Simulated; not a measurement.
**What TiPd (Pm-3m) distorts into**

Which phase does TiPd (Pm-3m) fall into along its unstable mode, and how much energy does it gain?

Program: an electronic-structure code. Level of theory: DFT PBEsol, scalar-relativistic, plane waves, PAW; PAW set soft_1. Results are calculated unless marked as measured.

## Step 1: The starting structure

Symmetry: Pm-3m, No. 221, cubic system. The conventional cell has a = 3.132 Å, b = 3.132 Å, c = 3.132 Å, α = 90.00°, β = 90.00°, γ = 90.00°. Nearest to Ti lie 8 Pd at 2.71 Å. Nearest to Pd lie 8 Ti at 2.71 Å. Farther neighbours are not listed.

As a file:

```cif
data_structure
_symmetry_space_group_name_H-M 'P 1'
_symmetry_Int_Tables_number 1
_cell_length_a 3.1319
_cell_length_b 3.1319
_cell_length_c 3.1319
_cell_angle_alpha 90.000
_cell_angle_beta 90.000
_cell_angle_gamma 90.000
_cell_volume 30.72
loop_
_atom_site_label
_atom_site_type_symbol
_atom_site_fract_x
_atom_site_fract_y
_atom_site_fract_z
_atom_site_occupancy
Ti1 Ti 0.50000 0.50000 0.50000 1
Pd2 Pd 0.00000 0.00000 0.00000 1
```

## Step 2: Response at finite wavevector

The cell comes from relaxations at this level that are not shown. Stability and thermal properties need the whole zone. Linear response on a 4×4×4 q mesh gives force constants as far as a supercell of that size would.

input.yaml reads:

```yaml
crystal:
  lattice:
    - [3.1319259469, 0.0, 0.0]
    - [0.0, 3.1319259469, 0.0]
    - [0.0, 0.0, 3.1319259469]
  atoms:
    - { symbol: Ti, position: [0.5, 0.5, 0.5] }
    - { symbol: Pd, position: [0.0, 0.0, 0.0] }
kpoints:
  mp_grid: { grid: [16, 16, 16] }
hamiltonian:
  xc: pbesol
  pseudopotentials: { kind: paw, paw: { folder: soft_1 }, xc_functional: pbe }
scf:
  occupations: { method: methfessel_paxton, width: 0.2 }
output:
  eigenvalues: true
phonons:
  method: dfpt
  qmesh: [4, 4, 4]
  temperatures: { t_max: 1000, t_step: 50 }
  qpath:
    path:
      - [[0.0, 0.0, 0.0], [0.0, 0.5, 0.0], [0.5, 0.5, 0.0], [0.0, 0.0, 0.0], [0.5, 0.5, 0.5], [0.0, 0.5, 0.0]]
      - [[0.5, 0.5, 0.5], [0.5, 0.5, 0.0]]
    npoints: 10
```

On the command line:

```console
$ dft run input.yaml --threads 4 --pin off --max-ram 10240MiB --backend cpu --events-out ev --progress --plain --runs-dir out
```

Numbers of over 12 decimals in the logs are rounded to 6 here.

Log:

```text
Engine: dft, aarch64-unknown-linux-gnu
Pseudopotentials: kind: paw
Pseudopotential: Ti, paw, valence charge 12, recommended cutoff 420 eV (normal), soft_1/Ti.paw
Pseudopotential: Pd, paw, valence charge 18, recommended cutoff 420 eV (normal), soft_1/Pd.paw
Functional definition: PBEsol
  exchange = pbesol_x
  correlation = pbesol_c
Crystal: 2 atoms, lattice volume = 30.721 Å³
Basis set: ecut = 420 eV, 619 PW (Γ), exchange–correlation on 48×48×48 points (8 copies of the dense FFT grid, shifted against one another)
Bands: 19, of which v1, the nominal top of the filled ones, is band 15 counted from 1 (14 counted from 0)
Symmetry: 48 space group operations
k-points: 165 of 4096
Non-local potential: Ti, projectors of the file, l = 0: 3, l = 1: 2, l = 2: 3, l = 3: 1
Non-local potential: Pd, projectors of the file, l = 0: 2, l = 1: 2, l = 2: 2, l = 3: 1
PAW form: soft (Blöchl's): semilocal exchange-correlation on the pseudo side does not see the compensation charge
PAW frozen core: Ti, regenerated for the run's functional, and the local potential with it (the file was generated under x = pbe(κ = 0.804, μ = 0.219515), c = pbe(β = 0.066725))
PAW frozen core: Pd, regenerated for the run's functional, and the local potential with it (the file was generated under x = pbe(κ = 0.804, μ = 0.219515), c = pbe(β = 0.066725))
PAW one-centre angular grid: Ti, 590 points (default); XC on 64 Gauss nodes
PAW one-centre angular grid: Pd, 590 points (default); XC on 64 Gauss nodes
Initial density: superposition of atomic densities (chi_scale 0.1, normalization cell, long waves kept (reshape's long-wave potential 0.00 eV rms))
Initial wavefunctions: pseudopotential atomic-orbital guess
Functional: x = pbesol(κ = 0.804, μ = 0.123457), c = pbesol(β = 0.046)
SCF iter   1: F=—  HF=-9396.319330 eV  |F-HF|=—  |Δ(HF+E_count)|=         —  Δρ=6.30e-1  dr2=2.03e2  ethr=3.10e-3  ⟨swp⟩=5.0  Hψ=27094  notcnv=0
automatic band count: the SCF goes on with 23 bands, as 19 were too few: they end inside the smearing window of the response
preconditioner: auto → none  [metal: Δε(μ)=0.005 eV  Ē_g=7.869 eV  σ=0.200 eV  W_gap=0.02  n_scr=6 (ndim 8)  ℏωp=25.1 eV  f_vac=0.000  D(μ)=5.75/eV (n_scr^D=92)  sad-step TF]
SCF iter   2: F=—  HF=-9389.835323 eV  |F-HF|=—  |Δ(HF+E_count)|=    6.48e0  S|Δr|=    0.00e0  Δρ=5.09e-1  dr2=1.36e2  ethr=3.10e-3  ⟨swp⟩=2.0  Hψ=8390  notcnv=0  defer=194
SCF iter   3: F=—  HF=-9381.666166 eV  |F-HF|=—  |Δ(HF+E_count)|=    8.17e0  S|Δr|=    0.00e0  Δρ=6.41e-2  dr2=6.32e-1  ethr=3.10e-3  ⟨swp⟩=3.4  Hψ=8307  notcnv=0  defer=192
SCF iter   4: F=—  HF=-9381.601742 eV  |F-HF|=—  |Δ(HF+E_count)|=   6.44e-2  S|Δr|=    0.00e0  Δρ=2.71e-2  dr2=2.92e-1  ethr=2.11e-3  ⟨swp⟩=3.0  Hψ=8499  notcnv=0  defer=225
SCF iter   5: F=—  HF=-9381.570008 eV  |F-HF|=—  |Δ(HF+E_count)|=   3.17e-2  S|Δr|=    0.00e0  Δρ=7.72e-3  dr2=3.26e-2  ethr=9.75e-4  ⟨swp⟩=2.0  Hψ=4232  notcnv=0  defer=225
SCF iter   6: F=—  HF=-9381.567053 eV  |F-HF|=—  |Δ(HF+E_count)|=   2.96e-3  S|Δr|=    0.00e0  Δρ=5.08e-3  dr2=1.18e-2  ethr=1.09e-4  ⟨swp⟩=1.1  Hψ=3658  notcnv=0  defer=225
SCF iter   7: F=—  HF=-9381.565683 eV  |F-HF|=—  |Δ(HF+E_count)|=   1.37e-3  S|Δr|=    0.00e0  Δρ=9.58e-4  dr2=4.93e-4  ethr=3.92e-5  ⟨swp⟩=1.0  Hψ=3638  notcnv=0  defer=225
SCF iter   8: F=—  HF=-9381.565625 eV  |F-HF|=—  |Δ(HF+E_count)|=   5.83e-5  S|Δr|=    0.00e0  Δρ=1.67e-4  dr2=1.44e-5  ethr=1.64e-6  ⟨swp⟩=1.3  Hψ=3937  notcnv=0  defer=224
SCF iter   9: F=—  HF=-9381.565628 eV  |F-HF|=—  |Δ(HF+E_count)|=   3.58e-6  S|Δr|=    0.00e0  Δρ=3.80e-5  dr2=7.53e-7  ethr=4.80e-8  ⟨swp⟩=1.2  Hψ=3631  notcnv=0  defer=224
SCF iter  10: F=—  HF=-9381.565627 eV  |F-HF|=—  |Δ(HF+E_count)|=   1.34e-6  S|Δr|=    0.00e0  Δρ=3.39e-7  dr2=4.21e-11  ethr=2.51e-9  ⟨swp⟩=1.5  Hψ=3769  notcnv=0  defer=224
SCF iter  11: F=—  HF=-9381.565627 eV  |F-HF|=—  |Δ(HF+E_count)|=   1.07e-9  S|Δr|=    0.00e0  Δρ=2.84e-7  dr2=3.50e-11  ethr=1.00e-12  ⟨swp⟩=10.7  Hψ=18865  notcnv=0
SCF iter  12: F=-9381.565627 eV  HF=-9381.565627 eV  |F-HF|=1.82e-12  |Δ(HF+E_count)|=  1.82e-12  S|Δr|=    0.00e0  Δρ=9.89e-8  dr2=4.42e-12  ethr=1.00e-12  ⟨swp⟩=3.1  Hψ=12396  notcnv=0
SCF 1 converged in 12 iterations: F = -9381.565627 eV  dr2 = 4.42e-12
  greatest PAW one-centre occupation: 0.999 electrons in one spin orbital (limit 2), on the Pd atom at site 1 (counted from 0), in its partial waves of l = 0
Initial density: read from a saved state, or passed on in memory by an earlier SCF of this step, an earlier step, the calling program or the single point that the run made first
iter 1 solved again at ethr=9.75e-9 eV; its pass at ethr=3.10e-3 eV (dr2=2.93e-6 eV) is discarded
SCF iter   1: F=—  HF=-9381.565627 eV  |F-HF|=—  |Δ(HF+E_count)|=         —  Δρ=2.60e-7  dr2=3.15e-11  ethr=9.75e-9  ⟨swp⟩=2.8  Hψ=21142  notcnv=0
eigensolver tolerance schedule: the retry pair's looser diagonalisation over-reported the residual by 92755.55 of it (diagonalisation noise at 0.41 of the residual, at the tolerance the schedule requests for it); recorded, not acted on — ethr = c·dr2/N_el stays at c = 1.0e-1
preconditioner: auto → none  [metal: Δε(μ)=0.014 eV  Ē_g=4.765 eV  σ=0.200 eV  W_gap=0.06  n_scr=6 (ndim 8)  ℏωp=25.1 eV  f_vac=0.000  D(μ)=3.19/eV (n_scr^D=32)]
SCF iter   2: F=-9381.565627 eV  HF=-9381.565627 eV  |F-HF|=5.46e-12  |Δ(HF+E_count)|=   2.97e-9  S|Δr|=    0.00e0  Δρ=1.13e-7  dr2=4.61e-12  ethr=1.00e-12  ⟨swp⟩=1.7  Hψ=9967  notcnv=0
SCF 2 converged in 2 iterations: F = -9381.565627 eV  dr2 = 4.61e-12
phonons: the bands overlap, so this run is a metal and interpolates without the dipole-dipole term. If the crystal is really an insulator or semiconductor, its LO-TO splitting is missing
NSCF: frozen V_eff on 165 k-points
WARN: eigensolver did not converge in 8 slots of this pass, the one above among them; of largest residual over every band (k=82): 1 band(s) unlocked (lowest unlocked band 22, counted from 0; max residual 6.38e-5 eV among the unlocked bands, 6.38e-5 eV over every band); of lowest unlocked band (k=1): band 22
NSCF: frozen V_eff on 405 k-points
DFPT response loops at q = (0, 0, 0) (fractional): preconditioner auto → Kerker (q_TF=auto, 2.718 Å⁻¹) (partly filled bands, converged f_vac=0.000); β = 1.00, the filter's whole step (`scf.mixing.beta` (0.50) is not read by the response loops under this deck's `scf.mixing.preconditioner`; to damp them name `kerker` or `kerker_dos`, under which they read `scf.mixing.beta`, and type it under 1.00, their step now; both keys bind the ground state too); Broyden in place of MSR1
NSCF: frozen V_eff on 2592 k-points
DFPT response loops at q = (0, 0, 0.25) (fractional): mixed as the last ones told, above
NSCF: frozen V_eff on 1458 k-points
DFPT response loops at q = (0, 0, -0.5) (fractional): mixed as the last ones told, above
NSCF: frozen V_eff on 4608 k-points
DFPT response loops at q = (0, 0.25, 0.25) (fractional): mixed as the last ones told, above
NSCF: frozen V_eff on 2592 k-points
DFPT response loops at q = (0, 0.25, -0.5) (fractional): mixed as the last ones told, above
NSCF: frozen V_eff on 1458 k-points
DFPT response loops at q = (0, -0.5, -0.5) (fractional): mixed as the last ones told, above
NSCF: frozen V_eff on 4352 k-points
DFPT response loops at q = (0.25, 0.25, 0.25) (fractional): mixed as the last ones told, above
NSCF: frozen V_eff on 4608 k-points
DFPT response loops at q = (0.25, 0.25, -0.5) (fractional): mixed as the last ones told, above
NSCF: frozen V_eff on 2592 k-points
DFPT response loops at q = (0.25, -0.5, -0.5) (fractional): mixed as the last ones told, above
NSCF: frozen V_eff on 810 k-points
DFPT response loops at q = (-0.5, -0.5, -0.5) (fractional): mixed as the last ones told, above
SCF converged after 12 iterations
Stability not checked: this state was not tested for a lower state beside it, because cold or Methfessel-Paxton smearing, or corrected tetrahedra, fill the levels in a way that the test cannot read (fill_not_monotonic; see scf.lower_state_search)
Free energy (F): -9381.565627 eV
Harris-Foulkes:  -9381.565627 eV  (|F-HF|=1.82e-12)
Internal energy: -9381.564224 eV  (E = F + TS)
E sigma→0 (E₀):  -9381.565276 eV
Entropy (-TS):   -0.001403 eV (-0.702 meV/atom)
Fermi energy:    17.646558 eV
--- Per-component energies (eV) ---
  E_band       = -310.273111
  E_kinetic    = 729.711608
  E_local      = -2806.277341  (includes V_loc(G=0)·N_el)
  E_nonlocal   = 431.558650
  E_hartree    = 1127.213048
  E_xc         = -254.281186
  E_vxc        = -321.510617  (∫ρ·V_xc dr)
  E_paw        = -4760.988704  (= ΣΔE_a)
  E_vpaw       = -598.181569  (= ΣTr[D̂ρ^β])
  E_aug_tail   = 0.000150  (compensation charges beyond the density's cutoff)
  E_ewald      = -3848.942359
  E_core_change = 0.441910  (= ΣΔE_core)
  E_smearing   = -0.001403  (= −TS)
  E_closure    = -0.000000  (closes the sum)
  Σ components = -9381.565627   (vs F -9381.565627, Δ=0.00e0)
--- Band table (eV; the first three rows and the last of 165) ---
  k-point 0: bands = [... 11 lower, 14.4902, 14.4902, 14.4902, 18.1162, 18.1162, 19.9041, 19.9041, 19.9041, ... 4 higher]
  k-point 1: bands = [... 11 lower, 14.4772, 14.4772, 14.5044, 18.0698, 18.1332, 19.7977, 19.7977, 19.8806, ... 4 higher]
  k-point 2: bands = [... 11 lower, 14.4407, 14.4407, 14.5457, 17.9353, 18.1771, 19.5211, 19.5211, 19.8131, ... 4 higher]
  k-point 164: bands = [... 11 lower, 15.7014, 15.7014, 15.8320, 15.8320, 15.8320, 20.1053, 20.1053, 24.6982, ... 4 higher]
--- Phonons (Γ-DFPT): 2 representative perturbations + reference (Σ response iterations 7) ---
  ASR residual: 1.083e-4 → 0.000e0 eV/Å²; symmetrization residual: 5.378e-7 eV/Å²
  ASR residual per site (eV/Å²): 1.55e-5 1.08e-4
  Γ frequencies (cm⁻¹): 0.00 0.00 0.00 175.25 175.25 175.25
--- Phonons (arbitrary-q DFPT): 10 irreducible q on the 4×4×4 mesh ---
  q = [0.0000, 0.0000, 0.0000] (star 1, of the zone-centre solve; hermiticity 2.88e-7, symmetrization 3.75e-12): -0.00 -0.00 0.00 175.25 175.25 175.25
  q = [0.0000, 0.0000, 0.2500] (star 6, 4 solved perturbations in 4032 linear systems a pass and spin channel, the states on 1296 of 4096 k-point pairs; hermiticity 3.79e-7, symmetrization 7.14e-13): 54.46 54.46 70.66 171.48 171.48 181.88
  q = [0.0000, 0.0000, -0.5000] (star 3, 4 solved perturbations in 2268 linear systems a pass and spin channel, the states on 729 of 4096 k-point pairs; hermiticity 1.90e-13, symmetrization 1.16e-12): 78.08 84.52 84.52 166.84 166.84 242.76
  q = [0.0000, 0.2500, 0.2500] (star 12, 4 solved perturbations in 7056 linear systems a pass and spin channel, the states on 2304 of 4096 k-point pairs; hermiticity 4.48e-7, symmetrization 2.37e-13): -67.04 23.81 66.76 160.76 189.73 190.43
  q = [0.0000, 0.2500, -0.5000] (star 12, 6 solved perturbations on 1296 of 4096 k-point pairs; hermiticity 2.48e-7, symmetrization 5.58e-14): -65.66 -44.35 72.14 160.16 199.64 245.20
  q = [0.0000, -0.5000, -0.5000] (star 3, 4 solved perturbations in 2268 linear systems a pass and spin channel, the states on 729 of 4096 k-point pairs; hermiticity 8.01e-8, symmetrization 3.75e-13): -84.76 -84.76 42.84 158.08 238.28 238.28
  q = [0.2500, 0.2500, 0.2500] (star 8, 2 solved perturbations on 2176 of 4096 k-point pairs; hermiticity 8.55e-7, symmetrization 5.74e-12): -86.62 -23.33 -23.33 181.48 181.48 192.24
  q = [0.2500, 0.2500, -0.5000] (star 12, 4 solved perturbations in 7056 linear systems a pass and spin channel, the states on 2304 of 4096 k-point pairs; hermiticity 1.55e-7, symmetrization 1.52e-12): -74.14 -52.53 64.31 174.87 184.75 237.42
  q = [0.2500, -0.5000, -0.5000] (star 6, 4 solved perturbations in 4032 linear systems a pass and spin channel, the states on 1296 of 4096 k-point pairs; hermiticity 4.29e-7, symmetrization 1.77e-13): -45.38 -45.38 45.10 161.14 228.20 228.20
  q = [-0.5000, -0.5000, -0.5000] (star 1, 2 solved perturbations on 405 of 4096 k-point pairs; hermiticity 7.98e-13, symmetrization 7.42e-12): 50.69 50.69 50.69 210.38 210.38 210.38
  sum rule: each row above includes the acoustic sum rule's correction from the zone centre's row sums; it moved no ω² by more than (0.53 cm⁻¹)²
  mesh force constants: q→R imaginary residual 4.00e-18; ASR residual 1.083e-4 → 0.000e0 eV/Å²; symmetrization residual 2.442e-15 eV/Å²
  interpolated dispersion: 62 rows × 6 modes
  density of states and harmonic sums: on the 20×20×20 q-mesh, interpolated from the force constants of a 4×4×4 supercell (no non-analytic term)
  largest difference from the sums on the solved wave vectors: F 3.47e-2 eV, S 4.48e-5 and C_V 1.04e-5 eV/K
  zero-point energy: 0.040899 eV/cell   skipped modes (ω ≤ 0): 410, of them read as no rigid motion or as one in doubt: 407 (1.523e0 modes/cell left out, lowest -89.90 cm⁻¹)   left out of the sums: 2.54e-1 of the cell's modes: C_V's classical limit lies that fraction below 3 k_B per atom; for a crystal, a wire or a layer, F and S can be off by more, and a phonons.interpolated_qmesh denser along its periods is the remedy for the sampling
```

Elapsed: 11 min, on 4 threads of Arm Neoverse V1, shared host; peak memory 3.7 GiB.

Numbers from this step:

- volume per atom: 15.36 Å³
- gap on the k-mesh: 0 eV
- sum-rule residual before enforcement: 1.08e-4 eV/Å²
- lowest frequency on the path: -89.04 cm⁻¹
- point group: m-3m
- highest frequency on the path or at a solved wavevector: 245.6 cm⁻¹
- highest optical mode at the zone centre (no LO-TO term): 175.2 cm⁻¹
- lowest optical zone-centre mode: 175.2 cm⁻¹
- lowest mode on the q mesh (acoustic modes at Γ apart): -86.62 cm⁻¹

Frequencies (cm⁻¹) solved at each irreducible wavevector; negative means imaginary. Frequencies by wavevector, by row:

| q in reciprocal lattice units | star | mode 1 | mode 2 | mode 3 | mode 4 | mode 5 | mode 6 |
| --- | --- | --- | --- | --- | --- | --- | --- |
| 0 0 0 | 1 | 0 | 0 | 0 | 175.2 | 175.2 | 175.2 |
| 0 0 0.25 | 6 | 54.5 | 54.5 | 70.7 | 171.5 | 171.5 | 181.9 |
| 0 0 -0.5 | 3 | 78.1 | 84.5 | 84.5 | 166.8 | 166.8 | 242.8 |
| 0 0.25 0.25 | 12 | -67 | 23.8 | 66.8 | 160.8 | 189.7 | 190.4 |
| 0 0.25 -0.5 | 12 | -65.7 | -44.4 | 72.1 | 160.2 | 199.6 | 245.2 |
| 0 -0.5 -0.5 | 3 | -84.8 | -84.8 | 42.8 | 158.1 | 238.3 | 238.3 |
| 0.25 0.25 0.25 | 8 | -86.6 | -23.3 | -23.3 | 181.5 | 181.5 | 192.2 |
| 0.25 0.25 -0.5 | 12 | -74.1 | -52.5 | 64.3 | 174.9 | 184.8 | 237.4 |
| 0.25 -0.5 -0.5 | 6 | -45.4 | -45.4 | 45.1 | 161.1 | 228.2 | 228.2 |
| -0.5 -0.5 -0.5 | 1 | 50.7 | 50.7 | 50.7 | 210.4 | 210.4 | 210.4 |

Interpolated from a 4×4×4 q mesh. The phonon branches at the labelled points (cm⁻¹):

| point | branch 1 | branch 2 | branch 3 | branch 4 | branch 5 | branch 6 |
| --- | --- | --- | --- | --- | --- | --- |
| Γ | 0 | 0 | 0 | 175 | 175 | 175 |
| halfway | 54 | 54 | 71 | 172 | 172 | 182 |
| X | 78 | 84 | 84 | 167 | 167 | 243 |
| halfway | -66 | -44 | 72 | 160 | 200 | 245 |
| M | -85 | -85 | 43 | 158 | 238 | 238 |
| halfway | -67 | 24 | 67 | 161 | 190 | 190 |
| Γ | 0 | 0 | 0 | 175 | 175 | 175 |
| halfway | -87 | -23 | -23 | 182 | 182 | 192 |
| R | 51 | 51 | 51 | 210 | 210 | 210 |
| halfway | -74 | -52 | 64 | 175 | 185 | 237 |
| X | 78 | 84 | 84 | 167 | 167 | 243 |
| jump to R | 51 | 51 | 51 | 210 | 210 | 210 |
| halfway | -45 | -45 | 45 | 161 | 228 | 228 |
| M | -85 | -85 | 43 | 158 | 238 | 238 |

The phonon branches as a text plot (rows in cm⁻¹):

```
    239 |      ***********                          ******    ***
    225 |            **  **                      ***       ***
    211 |     *     *     ***               *****         *
    197 |    *             ***          ****     **
    183 |   *     **         ***       **          ****    *
    169 |**********           **********            ******  *
    155 |          *********** *    *                        ****
    141 |
    127 |
    113 |
     99 |
     85 |      ****            *                       ***
     71 |   ****** **     *****     ***              ** **
     57 |  ***    *  **  *    * *             *******  *
     43 |              **      *   *       ***  *         *******
     30 | **                 *  **               *    **   *
     16 |**       **             *       **      *
      2 |                         *
    -12 |                        * *
    -26 |                           *   *                   *
    -40 |                       *    ***    *     *  *       *
    -54 |          *       ** **       *           ** *
    -68 |           **    ****             *       ***        *
    -82 |           ******              ***                    **
         Γ      X      M          Γ            R        X|R     M
```

Symmetry leaves 10 wavevectors to solve. The lowest mode among them, the acoustic zeros apart, lies at q = (0.25, 0.25, 0.25) and is imaginary, 86.6i cm⁻¹, so the energy falls along it.

## Step 3: The mode frozen in, largest atomic shift 0 Å

The mode followed lies at q = (0, -0.5, -0.5) with frequency 84.8i cm⁻¹ and is 2-fold degenerate, one of the unstable modes though not the softest. At small amplitude the distorted cell has space group no. 10 by a symmetry search on the positions. The undistorted cell that holds it gives the zero of energy on the same k mesh.

System of this step: TiPd. It takes space group Pm-3m (No. 221, cubic). Conventional cell: a = 3.132 Å, b = 3.132 Å, c = 3.132 Å, α = 90.00°, β = 90.00°, γ = 90.00°. Nearest to Ti lie 8 Pd at 2.71 Å. Nearest to Pd lie 8 Ti at 2.71 Å. Farther neighbours are not listed.

input.yaml, the sections that differ from step 2:

```yaml
crystal:
  lattice:
    - [-3.1319259469, 0.0, 0.0]
    - [0.0, -3.1319259469, -3.1319259469]
    - [0.0, -3.1319259469, 3.1319259469]
  atoms:
    - { symbol: Ti, position: [0.5, 0.0, 0.5] }
    - { symbol: Ti, position: [0.5, 0.5, 0.0] }
    - { symbol: Pd, position: [1.0, 0.5, 0.5] }
    - { symbol: Pd, position: [1.0, 0.0, 0.0] }
kpoints:
  mp_grid: { grid: [14, 10, 10] }
output:
  forces: true
  stress: true
  eigenvalues: true
# hamiltonian, scf: as in step 2
# phonons: removed
```

Log:

```text
[...]
Crystal: 4 atoms, lattice volume = 61.442 Å³
Basis set: ecut = 420 eV, 1195 PW (Γ), exchange–correlation on 48×60×60 points (8 copies of the dense FFT grid, shifted against one another)
Bands: 36, of which v1, the nominal top of the filled ones, is band 30 counted from 1 (29 counted from 0)
Symmetry: 32 space group operations
[...]
k-points: 168 of 1400
[...]
k-point 0: bands = [... 26 lower, 15.6517, 16.9016, 18.1026, 18.1026, 18.1173, 18.1176, 18.5685, 19.9063, ... 8 higher]
  k-point 1: bands = [... 26 lower, 15.4707, 16.7156, 17.9396, 18.0797, 18.1197, 18.1510, 18.5464, 19.7474, ... 8 higher]
  k-point 2: bands = [... 26 lower, 15.0337, 16.1371, 17.7304, 17.9856, 18.1267, 18.2197, 18.4148, 19.3681, ... 8 higher]
  k-point 167: bands = [... 26 lower, 16.9022, 16.9022, 18.1010, 18.1010, 18.1034, 18.1034, 18.5680, 18.5680, ... 8 higher]
[key lines of the parts left out:]
SCF converged after 11 iterations
Free energy (F): -18763.133391 eV
Fermi energy:    17.652793 eV
P = ⅓ Tr σ = -0.0481 GPa (-0.481 kbar)
```

Elapsed: 9 s, on 4 threads; peak memory 0.58 GiB.

This step gave:

| Item | Value |
| --- | --- |
| pressure | -0.04811 GPa |
| energy from the undistorted cell | 0 meV/atom |

The run ends at a pressure of -0.05 GPa.

(Part 1 of 3 ends here.)

[Logs are printed without paths, hosts, clocks, repeated set-up lines and the standing remarks that a program may print on its own settings, such as how far it seeks lower states.]

[Hosts, paths, dates, database ids (printed as entryN), source tags and the programs' standing remarks are cut or masked in the printed files.]
